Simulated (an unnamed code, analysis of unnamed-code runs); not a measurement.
## A hop of Cs in CsHgF3 (Pm-3m), charge −1

Wanted: path and barrier of a jump of Cs in CsHgF3 (Pm-3m) at charge −1. The case: V_Cs hop (4.5 Å), in a cell of 40 host atoms with 1 Cs taken out.

Method: plane-wave PAW DFT, LDA; nudged elastic band between two relaxed defect structures at fixed charge in a uniform background, in the unnamed code.

## 1. Starting point

The cell holds 39 atoms: 7 Cs, 8 Hg and 24 F. Cell: a = 8.979 Å, b = 8.979 Å, c = 8.979 Å, α = 90.0°, β = 90.0°, γ = 90.0°. It derives from CsHgF3 (space group Pm-3m). Nearest the centre at fractional (0.500, 0.750, 0.500): F19 at 2.24 Å, F33 at 2.24 Å, F37 at 2.24 Å, Cs26 at 2.24 Å, F38 at 2.24 Å, Hg12 at 3.17 Å, Hg17 at 3.17 Å, Hg32 at 3.17 Å. The cell carries charge −1.

The cell's shortest repeat is 9.0 Å.

## 2. Relaxation of the start point, charge −1

A barrier is counted from a minimum, so both ends are relaxed first. Small random displacements break the symmetry of the ideal sites, so that the defect can distort if it gains by it. The charge of −1 is set by the electron count, and a uniform background keeps the cell neutral.

qm1.start/input.yaml

```yaml
crystal:
  lattice:
    - [8.97904314, 0.0, 0.0]
    - [0.0, 8.97904314, 0.0]
    - [0.0, 0.0, 8.97904314]
  atoms:
    - { symbol: Cs, position: [0.0, 0.0, 0.0] }
    - { symbol: Hg, position: [0.25, 0.25, 0.25] }
    - { symbol: F, position: [0.0, 0.25, 0.25] }
    - { symbol: F, position: [0.25, 0.25, 0.0] }
    - { symbol: F, position: [0.25, 0.0, 0.25] }
    - { symbol: Cs, position: [0.0, 0.0, 0.5] }
    - { symbol: Hg, position: [0.25, 0.25, 0.75] }
    - { symbol: F, position: [0.0, 0.25, 0.75] }
    - { symbol: F, position: [0.25, 0.25, 0.5] }
    - { symbol: F, position: [0.25, 0.0, 0.75] }
    - { symbol: Cs, position: [0.0, 0.5, 0.0] }
    - { symbol: Hg, position: [0.25, 0.75, 0.25] }
    - { symbol: F, position: [0.0, 0.75, 0.25] }
    - { symbol: F, position: [0.25, 0.75, 0.0] }
    - { symbol: F, position: [0.25, 0.5, 0.25] }
    - { symbol: Cs, position: [0.0, 0.5, 0.5] }
    - { symbol: Hg, position: [0.25, 0.75, 0.75] }
    - { symbol: F, position: [0.0, 0.75, 0.75] }
    - { symbol: F, position: [0.25, 0.75, 0.5] }
    - { symbol: F, position: [0.25, 0.5, 0.75] }
    - { symbol: Cs, position: [0.5, 0.0, 0.0] }
    - { symbol: Hg, position: [0.75, 0.25, 0.25] }
    - { symbol: F, position: [0.5, 0.25, 0.25] }
    - { symbol: F, position: [0.75, 0.25, 0.0] }
    - { symbol: F, position: [0.75, 0.0, 0.25] }
    - { symbol: Cs, position: [0.5, 0.0, 0.5] }
    - { symbol: Hg, position: [0.75, 0.25, 0.75] }
    - { symbol: F, position: [0.5, 0.25, 0.75] }
    - { symbol: F, position: [0.75, 0.25, 0.5] }
    - { symbol: F, position: [0.75, 0.0, 0.75] }
    - { symbol: Cs, position: [0.5, 0.5, 0.0] }
    - { symbol: Hg, position: [0.75, 0.75, 0.25] }
    - { symbol: F, position: [0.5, 0.75, 0.25] }
    - { symbol: F, position: [0.75, 0.75, 0.0] }
    - { symbol: F, position: [0.75, 0.5, 0.25] }
    - { symbol: Hg, position: [0.75, 0.75, 0.75] }
    - { symbol: F, position: [0.5, 0.75, 0.75] }
    - { symbol: F, position: [0.75, 0.75, 0.5] }
    - { symbol: F, position: [0.75, 0.5, 0.75] }
total_charge: -1
basis:
  ecutwfc: 420
  xc_grid: 2
hamiltonian:
  xc: lda
kpoints:
  mp_grid: { grid: [1, 1, 1] }
scf:
  occupations: { method: fixed }
  max_iter: 60
output:
  forces: true
relax:
  f_tol: 0.02
  max_steps: 70
  random_displacement: { amplitude: 0.03, seed: 95 }
```

Started as:

```console
$ dft run input.yaml --threads 4 --pin off --max-ram 7536MiB --backend cpu --events-out ev --progress --plain --runs-dir out
```

Numbers of over 12 decimals in the logs are rounded to 6 here.

Log:

```text
[... repeated set-up lines and file paths are left out, and long positions are rounded to six places ...]
The last accepted step is kept in <dir> (removed where the run ends without a failure and the disk answers)
Engine: dft, x86_64-unknown-linux-gnu
Pseudopotentials: kind: paw
Pseudopotential: Cs, paw, valence charge 9, recommended cutoff 420 eV (normal), Cs.paw
Pseudopotential: Hg, paw, valence charge 20, recommended cutoff 420 eV (normal), Hg.paw
Pseudopotential: F, paw, valence charge 7, recommended cutoff 420 eV (normal), F.paw
Functional definition: SPW92
  exchange = slater_x
  correlation = pw_c
Crystal: 39 atoms, lattice volume = 723.919 Å³
Basis set: ecut = 420 eV, 14147 PW (Γ), exchange–correlation on 128×128×128 points (8 copies of the dense FFT grid, shifted against one another)
Bands: 236, of which v1, the nominal top of the filled ones, is band 196 counted from 1 (195 counted from 0)
Symmetry: 1 space group operations
k-points: 1
Non-local potential: Cs, projectors of the file, l = 0: 3, l = 1: 2, l = 2: 2, l = 3: 2
Non-local potential: Hg, projectors of the file, l = 0: 3, l = 1: 2, l = 2: 2, l = 3: 1
Non-local potential: F, projectors of the file, l = 0: 2, l = 1: 2, l = 2: 1
PAW form: soft (Blöchl's): semilocal exchange-correlation on the pseudo side does not see the compensation charge
PAW frozen core: Cs, regenerated for the run's functional, and the local potential with it (the file was generated under x = pbe(κ = 0.804, μ = 0.219515), c = pbe(β = 0.066725))
PAW frozen core: Hg, regenerated for the run's functional, and the local potential with it (the file was generated under x = pbe(κ = 0.804, μ = 0.219515), c = pbe(β = 0.066725))
PAW frozen core: F, regenerated for the run's functional, and the local potential with it (the file was generated under x = pbe(κ = 0.804, μ = 0.219515), c = pbe(β = 0.066725))
PAW one-centre angular grid: Cs, 194 points (default); XC on 64 Gauss nodes
PAW one-centre angular grid: Hg, 590 points (default); XC on 64 Gauss nodes
PAW one-centre angular grid: F, 110 points (default); XC on 64 Gauss nodes
Initial density: superposition of atomic densities (neutral atoms scaled as one to the charged cell's electrons: chi_scale 0, normalization atom), corrected by the library's trained network
Initial wavefunctions: pseudopotential atomic-orbital guess
Functional: x = slater, c = lda
SCF iter   1: F=—  HF=-165767.281308 eV  |F-HF|=—  |Δ(HF+E_count)|=         —  Δρ=2.38e-2  dr2=2.98e0  ethr=1.77e-3  ⟨swp⟩=4.0  Hψ=727  notcnv=0  defer=36
preconditioner: auto → Resta (q_TF=auto, 2.463 Å⁻¹)  ε∞=4.2  [insulator: Δε(μ)=0.091 eV  Ē_g=13.872 eV  n_scr=178 (ndim 8)  ℏωp=25.0 eV  f_vac=0.098  ε∞_Penn≈4.2]
SCF iter   2: F=—  HF=-165766.434788 eV  |F-HF|=—  |Δ(HF+E_count)|=   8.47e-1  Δρ=6.41e-3  dr2=1.61e-1  ethr=7.60e-4  ⟨swp⟩=2.0  Hψ=426  notcnv=0  defer=36
SCF iter   3: F=—  HF=-165766.395277 eV  |F-HF|=—  |Δ(HF+E_count)|=   3.95e-2  Δρ=2.28e-3  dr2=3.39e-2  ethr=4.11e-5  ⟨swp⟩=2.0  Hψ=363  notcnv=0  defer=38
SCF iter   4: F=—  HF=-165766.391956 eV  |F-HF|=—  |Δ(HF+E_count)|=   3.32e-3  Δρ=1.13e-3  dr2=9.25e-3  ethr=8.65e-6  ⟨swp⟩=3.0  Hψ=365  notcnv=0  defer=38
SCF iter   5: F=—  HF=-165766.392886 eV  |F-HF|=—  |Δ(HF+E_count)|=   9.30e-4  Δρ=5.31e-4  dr2=1.68e-3  ethr=2.36e-6  ⟨swp⟩=3.0  Hψ=350  notcnv=0  defer=38
SCF iter   6: F=—  HF=-165766.392861 eV  |F-HF|=—  |Δ(HF+E_count)|=   2.43e-5  Δρ=1.10e-4  dr2=1.60e-4  ethr=4.30e-7  ⟨swp⟩=2.0  Hψ=363  notcnv=0  defer=38
SCF iter   7: F=—  HF=-165766.393103 eV  |F-HF|=—  |Δ(HF+E_count)|=   2.41e-4  Δρ=4.70e-5  dr2=2.45e-5  ethr=4.08e-8  ⟨swp⟩=2.0  Hψ=296  notcnv=0  defer=38
SCF iter   8: F=—  HF=-165766.393138 eV  |F-HF|=—  |Δ(HF+E_count)|=   3.54e-5  Δρ=5.81e-5  dr2=1.79e-5  ethr=2.55e-9  ⟨swp⟩=4.0  Hψ=778  notcnv=0
SCF iter   9: F=-165766.393143 eV  HF=-165766.393142 eV  |F-HF|=1.80e-6  |Δ(HF+E_count)|=   3.53e-6  Δρ=9.95e-6  dr2=1.18e-6  ethr=2.55e-9  ⟨swp⟩=2.0  Hψ=727  notcnv=0
SCF 1 converged in 9 iterations: F = -165766.393143 eV  dr2 = 1.18e-6
  greatest PAW one-centre occupation: 1.000 electrons in one spin orbital (limit 2), on the Hg atom at site 16 (counted from 0), in its partial waves of l = 0
relax step   1: F+E_penalty+E_count = -165766.39314338 eV  Δ(F+E_penalty+E_count) = +0.000e0 eV  max|allowed force component| = 6.886e-1 eV/Å  Δτ_max = 0.0000 Å  (9 SCF iters, dr2 threshold 1.00e-5 eV, accepted)
[... the SCF cycles and remarks between the steps are left out from here to the last step ...]
relax step   2: F+E_penalty+E_count = -165766.87068708 eV  Δ(F+E_penalty+E_count) = -4.775e-1 eV  max|allowed force component| = 1.923e-1 eV/Å  Δτ_max = 0.1950 Å  (8 SCF iters, dr2 threshold 2.96e-5 eV, accepted)
relax step   3: F+E_penalty+E_count = -165766.97063586 eV  Δ(F+E_penalty+E_count) = -9.995e-2 eV  max|allowed force component| = 3.011e-1 eV/Å  Δτ_max = 0.0721 Å  (8 SCF iters, dr2 threshold 2.31e-6 eV, accepted)
relax step   4: F+E_penalty+E_count = -165766.83573931 eV  Δ(F+E_penalty+E_count) = +1.349e-1 eV  max|allowed force component| = 6.405e-1 eV/Å  Δτ_max = 0.1953 Å  (9 SCF iters, dr2 threshold 7.07e-6 eV, rejected (line search))
relax step   5: F+E_penalty+E_count = -165767.05341218 eV  Δ(F+E_penalty+E_count) = -8.278e-2 eV  max|allowed force component| = 1.407e-1 eV/Å  Δτ_max = 0.0723 Å  (12 SCF iters, accepted)
relax step   6: F+E_penalty+E_count = -165767.05549232 eV  Δ(F+E_penalty+E_count) = -2.080e-3 eV  max|allowed force component| = 1.776e-1 eV/Å  Δτ_max = 0.0529 Å  (7 SCF iters, dr2 threshold 4.33e-6 eV, accepted)
relax step   7: F+E_penalty+E_count = -165767.04535901 eV  Δ(F+E_penalty+E_count) = +1.013e-2 eV  max|allowed force component| = 1.425e-1 eV/Å  Δτ_max = 0.0968 Å  (7 SCF iters, dr2 threshold 6.89e-6 eV, rejected (line search))
relax step   8: F+E_penalty+E_count = -165767.06211524 eV  Δ(F+E_penalty+E_count) = -6.623e-3 eV  max|allowed force component| = 1.135e-1 eV/Å  Δτ_max = 0.0484 Å  (10 SCF iters, accepted)
relax step   9: F+E_penalty+E_count = -165767.06611330 eV  Δ(F+E_penalty+E_count) = -3.998e-3 eV  max|allowed force component| = 1.330e-1 eV/Å  Δτ_max = 0.0750 Å  (7 SCF iters, dr2 threshold 5.26e-6 eV, accepted)
relax step  10: F+E_penalty+E_count = -165767.07111865 eV  Δ(F+E_penalty+E_count) = -5.005e-3 eV  max|allowed force component| = 8.329e-2 eV/Å  Δτ_max = 0.1125 Å  (7 SCF iters, dr2 threshold 7.22e-6 eV, accepted)
relax step  11: F+E_penalty+E_count = -165767.07830175 eV  Δ(F+E_penalty+E_count) = -7.183e-3 eV  max|allowed force component| = 3.008e-2 eV/Å  Δτ_max = 0.0660 Å  (7 SCF iters, dr2 threshold 2.72e-6 eV, accepted)
relax step  12: F+E_penalty+E_count = -165767.07846184 eV  Δ(F+E_penalty+E_count) = -1.601e-4 eV  max|allowed force component| = 4.432e-2 eV/Å  Δτ_max = 0.0245 Å  (8 SCF iters, accepted)
SCF iter   1: F=—  HF=-165767.085822 eV  |F-HF|=—  |Δ(HF+E_count)|=         —  Δρ=2.66e-3  dr2=2.12e-2  ethr=4.79e-5  ⟨swp⟩=3.0  Hψ=484  notcnv=0  defer=36
SCF iter   2: F=—  HF=-165767.079300 eV  |F-HF|=—  |Δ(HF+E_count)|=   6.52e-3  Δρ=1.22e-3  dr2=3.73e-3  ethr=5.42e-6  ⟨swp⟩=2.0  Hψ=340  notcnv=0  defer=38
SCF iter   3: F=—  HF=-165767.078283 eV  |F-HF|=—  |Δ(HF+E_count)|=   1.02e-3  Δρ=5.29e-4  dr2=1.28e-3  ethr=9.50e-7  ⟨swp⟩=2.0  Hψ=369  notcnv=0  defer=38
SCF iter   4: F=—  HF=-165767.078040 eV  |F-HF|=—  |Δ(HF+E_count)|=   2.43e-4  Δρ=1.38e-4  dr2=3.19e-5  ethr=3.25e-7  ⟨swp⟩=2.0  Hψ=364  notcnv=0  defer=35
SCF iter   5: F=—  HF=-165767.079519 eV  |F-HF|=—  |Δ(HF+E_count)|=   1.48e-3  Δρ=3.38e-5  dr2=5.80e-6  ethr=8.14e-9  ⟨swp⟩=2.0  Hψ=363  notcnv=0  defer=33
SCF iter   6: F=—  HF=-165767.079518 eV  |F-HF|=—  |Δ(HF+E_count)|=   1.12e-6  Δρ=1.41e-5  dr2=1.31e-6  ethr=1.48e-9  ⟨swp⟩=2.0  Hψ=360  notcnv=0  defer=33
SCF iter   7: F=—  HF=-165767.079518 eV  |F-HF|=—  |Δ(HF+E_count)|=   2.25e-7  Δρ=4.57e-6  dr2=1.95e-7  ethr=3.34e-10  ⟨swp⟩=2.0  Hψ=360  notcnv=0  defer=33
SCF iter   8: F=-165767.079518 eV  HF=-165767.079518 eV  |F-HF|=4.87e-8  |Δ(HF+E_count)|=   3.87e-9  Δρ=3.68e-6  dr2=6.92e-8  ethr=2.55e-11  ⟨swp⟩=4.0  Hψ=651  notcnv=0
SCF 13 converged in 8 iterations: F = -165767.079518 eV  dr2 = 6.92e-8
relax step  13: F+E_penalty+E_count = -165767.07951770 eV  Δ(F+E_penalty+E_count) = -1.056e-3 eV  max|allowed force component| = 7.689e-3 eV/Å  Δτ_max = 0.0181 Å  (8 SCF iters, accepted)
SCF converged after 8 iterations
Free energy (F): -165767.079518 eV
Harris-Foulkes:  -165767.079518 eV  (|F-HF|=4.87e-8)
Internal energy: -165767.079518 eV  (E = F + TS)
E sigma→0 (E₀):  -165767.079518 eV
Fermi energy:    5.560554 eV
--- Per-component energies (eV) ---
  E_band       = -4936.226817
  E_kinetic    = 10749.742554
  E_local      = -46867.484420  (includes V_loc(G=0)·N_el)
  E_nonlocal   = 2723.351581
  E_hartree    = 19598.802187
  E_xc         = -4830.523650
  E_vxc        = -5402.151968  (∫ρ·V_xc dr)
  E_paw        = -116060.117460  (= ΣΔE_a)
  E_vpaw       = -5337.326494  (= ΣTr[D̂ρ^β])
  E_aug_tail   = 0.054460  (compensation charges beyond the density's cutoff)
  E_ewald      = -31090.125448
  E_core_change = 9.220677  (= ΣΔE_core)
  E_smearing   = -0.000000  (= −TS)
  E_closure    = -0.000000  (closes the sum)
  E_deformation_potential = -13.916215  (in the stress; not in F)
  Σ components = -165767.079518   (vs F -165767.079518, Δ=0.00e0)
--- Forces (eV/Å), atoms counted from 1 ---
  atom   1  Cs    -0.00095790    -0.00028292    -0.00020191
  atom   2  Hg     0.00049674    -0.00055022     0.00089907
  atom   3  F      0.00142739    -0.00020670     0.00031053
  atom   4  F      0.00197431     0.00041702    -0.00657011
  atom   5  F     -0.00018342    -0.00090982    -0.00058896
  atom   6  Cs    -0.00143878    -0.00125008    -0.00115677
  atom   7  Hg     0.00010808     0.00116499    -0.00167562
  atom   8  F     -0.00271412     0.00089494    -0.00173901
  atom   9  F      0.00058668     0.00061293     0.00596320
  atom  10  F     -0.00139693     0.00104651     0.00146567
  atom  11  Cs     0.00086577    -0.00074868    -0.00067054
  atom  12  Hg    -0.00157495    -0.00004406    -0.00159861
  atom  13  F      0.00016473     0.00005878    -0.00196685
  atom  14  F      0.00093852     0.00007750     0.00689001
  atom  15  F     -0.00052614    -0.00071997     0.00048155
  atom  16  Cs    -0.00122528     0.00075096    -0.00086808
  atom  17  Hg     0.00166652    -0.00129341     0.00195284
  atom  18  F      0.00052448    -0.00062745    -0.00064768
  atom  19  F      0.00006293     0.00125737    -0.00531847
  atom  20  F     -0.00025348    -0.00353575     0.00293301
  atom  21  Cs     0.00013758    -0.00079604     0.00044595
  atom  22  Hg    -0.00012445    -0.00001928     0.00097280
  atom  23  F      0.00210093     0.00157618    -0.00064282
  atom  24  F      0.00040848    -0.00093568     0.00018456
  atom  25  F     -0.00241844     0.00768869     0.00070444
  atom  26  Cs     0.00082012     0.00077338    -0.00157535
  atom  27  Hg    -0.00179655    -0.00104534    -0.00146153
  atom  28  F      0.00082185     0.00069374    -0.00041187
  atom  29  F      0.00036816    -0.00119192     0.00045293
  atom  30  F      0.00028827    -0.00628511    -0.00016736
  atom  31  Cs    -0.00104401     0.00115836     0.00135195
  atom  32  Hg     0.00025883    -0.00080453     0.00019680
  atom  33  F     -0.00106736    -0.00060809     0.00081361
  atom  34  F      0.00206825     0.00035430    -0.00033348
  atom  35  F      0.00025033    -0.00477253     0.00027932
  atom  36  Hg     0.00015126    -0.00010198    -0.00040801
  atom  37  F     -0.00064950     0.00073959    -0.00152124
  atom  38  F      0.00124169     0.00248717     0.00257288
  atom  39  F     -0.00035856     0.00494887     0.00062079
  max |Σ_I F_I| component: 3.23e-5 eV/Å
--- Relaxed structure (13 steps of the walk, 11 accepted, 0 SCFs on fresh bases) ---
  F+E_penalty+E_count = -165767.07951770 eV   max|allowed force component| = 7.689e-3 eV/Å
  atoms:
    - { symbol: Cs, position: [0.000355, -0.000569, -0.000124] }
    - { symbol: Hg, position: [0.252590, 0.251804, 0.250767] }
    - { symbol: F, position: [0.009437, 0.250570, 0.250017] }
    - { symbol: F, position: [0.251095, 0.246838, -0.014117] }
    - { symbol: F, position: [0.247499, 0.003627, 0.252217] }
    - { symbol: Cs, position: [0.002493, -0.000688, 0.500209] }
    - { symbol: Hg, position: [0.251590, 0.251087, 0.747469] }
    - { symbol: F, position: [-0.008276, 0.248001, 0.751614] }
    - { symbol: F, position: [0.238682, 0.240713, 0.511151] }
    - { symbol: F, position: [0.251103, -0.005232, 0.746847] }
    - { symbol: Cs, position: [-0.001939, 0.499532, 0.000213] }
    - { symbol: Hg, position: [0.251569, 0.747829, 0.252371] }
    - { symbol: F, position: [-0.008973, 0.747587, 0.250406] }
    - { symbol: F, position: [0.250134, 0.752308, 0.013870] }
    - { symbol: F, position: [0.236805, 0.496265, 0.231258] }
    - { symbol: Cs, position: [0.000368, 0.499421, 0.500220] }
    - { symbol: Hg, position: [0.252562, 0.747065, 0.749107] }
    - { symbol: F, position: [0.008910, 0.751746, 0.749748] }
    - { symbol: F, position: [0.239591, 0.758145, 0.488750] }
    - { symbol: F, position: [0.233365, 0.503110, 0.766259] }
    - { symbol: Cs, position: [0.500243, -0.000469, -0.000443] }
    - { symbol: Hg, position: [0.748953, 0.251839, 0.251622] }
    - { symbol: F, position: [0.492626, 0.235190, 0.236560] }
    - { symbol: F, position: [0.750647, 0.252066, -0.004515] }
    - { symbol: F, position: [0.751373, 0.013742, 0.247301] }
    - { symbol: Cs, position: [0.500553, -0.000607, 0.500217] }
    - { symbol: Hg, position: [0.748065, 0.250292, 0.747639] }
    - { symbol: F, position: [0.507420, 0.235731, 0.762279] }
    - { symbol: F, position: [0.766164, 0.232394, 0.503544] }
    - { symbol: F, position: [0.748406, -0.014344, 0.752480] }
    - { symbol: Cs, position: [0.499964, 0.499335, -0.000367] }
    - { symbol: Hg, position: [0.747841, 0.748616, 0.252349] }
    - { symbol: F, position: [0.507799, 0.765429, 0.237626] }
    - { symbol: F, position: [0.751599, 0.747043, 0.004415] }
    - { symbol: F, position: [0.759731, 0.487907, 0.240725] }
    - { symbol: Hg, position: [0.748959, 0.746966, 0.748366] }
    - { symbol: F, position: [0.493146, 0.759914, 0.766116] }
    - { symbol: F, position: [0.764826, 0.766978, 0.496607] }
    - { symbol: F, position: [0.762870, 0.510461, 0.758438] }
```

Wall time 49 s (4 threads of AMD EPYC 7R43, shared host); peak memory 0.83 GiB.

Relaxation path:

| step | energy less that of the first step (eV) | largest force component (eV/Å) |
| --- | --- | --- |
| 1 | 0.0000 | 0.6886 |
| 2 | -0.4775 | 0.1923 |
| 3 | -0.5775 | 0.3011 |
| 4 | -0.4426 | 0.6405 |
| 5 | -0.6603 | 0.1407 |
| 6 | -0.6623 | 0.1776 |
| 7 | -0.6522 | 0.1425 |
| 8 | -0.6690 | 0.1135 |
| 9 | -0.6730 | 0.1330 |
| 10 | -0.6780 | 0.0833 |
| 11 | -0.6852 | 0.0301 |
| 12 | -0.6853 | 0.0443 |
| 13 | -0.6864 | 0.0077 |

Relaxation steps 4, 7 were tried and not accepted.

The atoms that moved most (Å, from the sites as typed, ahead of the random displacement, the mean shift of all atoms taken out):

```csv
atom,dx,dy,dz,length
F20,-0.152,0.033,0.146,0.213
F29,0.143,-0.153,0.032,0.212
F15,-0.121,-0.028,-0.168,0.209
F38,0.131,0.158,-0.030,0.207
F33,0.068,0.144,-0.111,0.194
F23,-0.069,-0.128,-0.120,0.189
F37,-0.064,0.094,0.145,0.184
F28,0.064,-0.123,0.110,0.177
```

Final coordinates:

```xyz
39
Lattice="8.9790 0.0000 0.0000 0.0000 8.9790 0.0000 0.0000 0.0000 8.9790" Properties=species:S:1:pos:R:3 pbc="T T T"
Cs    0.0032   -0.0051   -0.0011
Hg    2.2680    2.2610    2.2516
F     0.0847    2.2499    2.2449
F     2.2546    2.2164   -0.1268
F     2.2223    0.0326    2.2647
Cs    0.0224   -0.0062    4.4914
Hg    2.2590    2.2545    6.7116
F    -0.0743    2.2268    6.7488
F     2.1431    2.1614    4.5896
F     2.2547   -0.0470    6.7060
Cs   -0.0174    4.4853    0.0019
Hg    2.2588    6.7148    2.2660
F    -0.0806    6.7126    2.2484
F     2.2460    6.7550    0.1245
F     2.1263    4.4560    2.0765
Cs    0.0033    4.4843    4.4915
Hg    2.2678    6.7079    6.7263
F     0.0800    6.7500    6.7320
F     2.1513    6.8074    4.3885
F     2.0954    4.5174    6.8803
Cs    4.4917   -0.0042   -0.0040
Hg    6.7249    2.2613    2.2593
F     4.4233    2.1118    2.1241
F     6.7401    2.2633   -0.0405
F     6.7466    0.1234    2.2205
Cs    4.4945   -0.0054    4.4915
Hg    6.7169    2.2474    6.7131
F     4.5561    2.1166    6.8445
F     6.8794    2.0867    4.5213
F     6.7200   -0.1288    6.7566
Cs    4.4892    4.4836   -0.0033
Hg    6.7149    6.7219    2.2659
F     4.5595    6.8728    2.1337
F     6.7486    6.7077    0.0396
F     6.8217    4.3809    2.1615
Hg    6.7249    6.7070    6.7196
F     4.4280    6.8233    6.8790
F     6.8674    6.8867    4.4591
F     6.8498    4.5835    6.8100
```

Neighbours of Cs26 at the end:

| atom | distance (Å) |
| --- | --- |
| F10 | 3.150 |
| F33 | 3.159 |
| F38 | 3.160 |
| F28 | 3.169 |
| F29 | 3.173 |
| F23 | 3.177 |
| F30 | 3.178 |
| F5 | 3.182 |
| F19 | 3.193 |
| F9 | 3.199 |
| F25 | 3.201 |
| F37 | 3.214 |

This step gave:

```
free energy                                                                                       : -165767.0795 eV
largest move from the ideal geometry of this structure, a common shift of the far atoms taken out : 0.2141 Å
```

The relaxation gained 0.686 eV and ended with a largest force component of 0.0077 eV/Å.

(Continued in part 2 of 4.)

[Logs are printed without paths, hosts, clocks, repeated set-up lines and the standing remarks that a program may print on its own settings, such as how far it seeks lower states.]

[Hosts, paths, dates, database ids (printed as entryN), source tags and the programs' standing remarks are cut or masked in the printed files.]
